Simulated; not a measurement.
**CoO: exchange against the Hubbard U, a fit and a prediction**

One exchange coupling of CoO was computed for several values of U. Fit a simple law to all rows but one, and predict the row left out.

Method: PBEsol with U = 3.5 eV on Co d; plane-wave spin-polarised DFT, collinear, default PAW files, exchange couplings from one run's states.

In doubt: couplings from runs with rigid moments are approximate, which bears on exchange couplings and what follows from them.

## Step 1: The starting structure

It takes space group I4/mmm (No. 139, tetragonal). Conventional cell: a = 3.016 Å, b = 3.016 Å, c = 4.214 Å, α = 90.00°, β = 90.00°, γ = 90.00°. Nearest to Co lie 6 O at 2.11 to 2.13 Å. Nearest to O lie 6 Co at 2.11 to 2.13 Å. Farther neighbours and most contacts between anions are not listed.

## Step 2: The reference run

File input.yaml:

```yaml
crystal:
  lattice:
    - [-1.508, 1.508, 2.1072475377]
    - [3.016, -3.016, 4.2144950754]
    - [1.508, 1.508, -2.1072475377]
  atoms:
    - { symbol: Co, position: [0.0, 0.0, 0.0], spin: 2.5 }
    - { symbol: Co, position: [0.0, 0.5, 0.0], spin: -2.5 }
    - { symbol: O, position: [0.5, 0.25, 0.0] }
    - { symbol: O, position: [0.5, 0.75, 0.0] }
magnetization:
  spin_polarized: true
kpoints:
  mp_grid: { grid: [14, 7, 14] }
  band_path:
    path:
      - [0.0, 0.0, 0.0]
      - [0.3445074879, -0.6890149759, 0.3445074879]
      - [0.6554925121, -0.3109850241, -0.3445074879]
      - [0.5, 0.0, -0.5]
      - [0.0, 0.0, 0.0]
      - [0.5, 0.5, -0.5]
      - [0.6859850241, 0.1280299517, -0.3140149759]
    npoints: 11
hamiltonian:
  xc: pbesol
  hubbard:
    sites: [{ species: Co, l: d, u_eff: 3.5, starting_ns: occupation_matrices }]
    projectors: ortho-atomic
scf:
  occupations: { method: fermi_dirac, width: 0.02 }
  lower_state_search: "off"
output:
  write_bands: true
  eigenstates:
    nscf_kmesh: { grid: [14, 7, 14] }
    top_band: c46
    exchange_couplings: { magnetic: [{ species: Co }], moments: rigid }
checkpoint:
  read: ground.run
```

Launch:

```console
$ dft run input.yaml --threads 4 --pin off --max-ram 8192MiB --backend cpu --events-out ev --progress --plain --runs-dir out
```

Numbers of over 12 decimals in the logs are rounded to 6 here.

The log of the run:

```text
[...]
k-point 1 ↑: bands = [... 19 lower, 11.4061, 11.5986, 11.7132, 12.0794, 15.3047, 15.6234, 16.4525, 16.6179, ... 4 higher]
  k-point 2 ↑: bands = [... 19 lower, 11.3871, 11.5875, 11.9433, 12.1344, 15.3199, 15.8647, 16.6119, 17.1664, ... 4 higher]
  k-point 371 ↓: bands = [... 19 lower, 11.6932, 11.8496, 12.1504, 12.5441, 15.5919, 16.3709, 16.4262, 20.8346, ... 4 higher]
Occupation matrices written to <dir>
[key lines of the parts left out:]
SCF converged after 16 iterations
Magnetization: 0.0000 μB (23.0000 up, 23.0000 down)
Free energy (F): -11302.926908 eV
Fermi energy:    14.000069 eV
```

Wall time 90 s (4 threads of Arm Neoverse V1, shared host); peak memory 1.6 GiB; 5.6 min of CPU time.

The state is antiferromagnetic, the couplings are taken by the formula for rigid moments, and E = −Σ J_ij e_i·e_j over ordered pairs of unit vectors. The series follows the Co–Co pairs at 4.21 Å that are the strongest in this run. The other runs read the same saved state with another U_eff and converge it again.

## Step 3: The series

| U (eV) | J (meV) | mean-field temperature (K) | largest moment (μB) | cheapest rotation on the mesh | gap |
| --- | --- | --- | --- | --- | --- |
| 0 | -13.4 | 663 | 2.36 | not negative | none |
| 2.1 | ? | ? | ? | ? | ? |
| 3.5 | -8.534 | 446 | 2.51 | not negative | open |
| 4.9 | -6.976 | 359 | 2.55 | not negative | open |

The cheapest rotation is the lowest energy of a small turn of the moments; a negative one marks a state that is not the lowest by its couplings. Wanted: J at U = 2.1 eV.

## Step 4: The fit

As a first guess: antiferromagnetic exchange by virtual hops, direct or through an anion, goes as t²/(U + Δ) in its simplest form, with a hopping t and an offset Δ that U does not change. Then 1/|J| is a straight line in U: 1/|J| = a + b U.

| x = U | y = 1/\|J\| | x − x̄ | y − ȳ | fit |
| --- | --- | --- | --- | --- |
| 0 | 0.07463 | -2.80 | -0.0371 | 0.07345 |
| 3.5 | 0.1172 | 0.700 | 0.00546 | 0.1213 |
| 4.9 | 0.1433 | 2.1 | 0.0316 | 0.1404 |

With x̄ = 2.800 and ȳ = 0.1117, least squares gives b = Σ(x − x̄)(y − ȳ)/Σ(x − x̄)² = 0.01367 and a = ȳ − b x̄ = 0.07345. At x = 2.1 the line gives y = 0.1022, so J = -9.79 meV.

## Step 5: Results

```json
{
 "J predicted by the fit": "-9.79 meV",
 "J of the withheld run": "-10.1 meV",
 "mean-field temperature of the withheld run": "545 K",
 "largest moment of the withheld run": "2.45 μB",
 "its cheapest rotation and gap": "not negative, open"
}
```

The fit predicts -9.79 meV, and the withheld run gave -10.1 meV: a miss of 2.9 %. The line holds the rows used within 4 % of J. No offset Δ is read from this fit. A straight line in J itself holds these rows as well or better (within 3 %), so the series does not single out the hopping form. At constrained moments the reference run gives -7.80 meV for these pairs.

To bear in mind: Couplings at rigid moments can miss size and sign. Temperatures are mean-field values for classical spins, which lie above the model's own transition. Against total energies, these couplings put the other orders at 107 meV («ferro +», self-consistent 105), 110 meV («antiferro q=(0,0,1/2) +−», self-consistent 124) and 110 meV («antiferro q=(1/2,1/2,1/2) +−», self-consistent 125) a magnetic atom above «antiferro q=(0,1/2,0) +−» (free energies at a smearing of 0.02 eV; pairs out to 9.5 Å, the last 1 Å of which moves the sums by up to 0.23 meV; q in fractions of the reciprocal vectors of the smallest cell). The cell is a database entry; whether it is the phase that this substance takes at low temperature was not checked, so the results belong to this structure alone. The program's own search for lower states was off in the run that this rests on.

[Logs and program files are shortened in this print: banners, set-up blocks, solver, clock and traceback lines can be left out without a mark of their own.]

[Logs are printed without paths, hosts, clocks, repeated set-up lines and the standing remarks that a program may print on its own settings, such as how far it seeks lower states.]

[Hosts, paths, dates, database ids (printed as entryN), source tags and the programs' standing remarks are cut or masked in the printed files.]

[Where a cell is said to come from a database of computed structures, the database is the Materials Project.]
